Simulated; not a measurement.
Records of electronic-structure calculations. Some values are withheld and marked by numbers in brackets.

```cif
data_scf3
_symmetry_space_group_name_H-M 'Pm-3m'
_symmetry_Int_Tables_number 221
_cell_length_a 3.9729
_cell_length_b 3.9729
_cell_length_c 3.9729
_cell_angle_alpha 90.000
_cell_angle_beta 90.000
_cell_angle_gamma 90.000
_cell_volume 62.71
loop_
_atom_site_label
_atom_site_type_symbol
_atom_site_symmetry_multiplicity
_atom_site_Wyckoff_symbol
_atom_site_fract_x
_atom_site_fract_y
_atom_site_fract_z
_atom_site_occupancy
Sc1 Sc 1 a 0.00000 0.00000 0.00000 1
F1 F 3 d 0.50000 0.00000 0.00000 1
_calc_subject 'ScF3 (Pm-3m): phonons and vibrational spectra'
_calc_method 'DFT LDA, scalar-relativistic, plane waves, PAW'
_calc_program 'unnamed code'
_calc_settings 'cutoff 420 eV, 8×8×8 k-mesh, fixed occupations'
_calc_cost '1 run, 3.9 min in all on 4 threads of Arm Neoverse N1, shared host (the runs of this entry)'
_calc_notes 'These are harmonic frequencies at zero temperature: anharmonic shifts, linewidths and thermal expansion are left out.'
_calc_space_group_within_0p01_a 'Pm-3m'
_calc_volume_per_atom '15.7 Å³'
_calc_gap_on_the_k_mesh '6.36 eV'
_calc_highest_optical_mode_at_the_zone_centre_no_lo_to_term '[1]'
_calc_top_of_the_zone_centre_spectrum_with_the_field '693 cm⁻¹'
_calc_lowest_optical_zone_centre_mode '124 cm⁻¹'
_calc_mean_high_frequency_dielectric_constant '2.28'
_calc_mean_static_dielectric_constant '7.95'
_calc_largest_born_charge_third_of_the_trace '3.98 e'
_calc_imaginary_modes_at_gamma_the_only_wavevector_solved 'none'
```

Q: Give the missing entries.

[1] highest optical mode at the zone centre (no LO-TO term) (ScF3 (Pm-3m)): 488 cm⁻¹. Without the field, the optical modes at Γ span 124 to 488 cm⁻¹.

[Logs are printed without paths, hosts, clocks, repeated set-up lines and the standing remarks that a program may print on its own settings, such as how far it seeks lower states.]

[Hosts, paths, dates, database ids (printed as entryN), source tags and the programs' standing remarks are cut or masked in the printed files.]
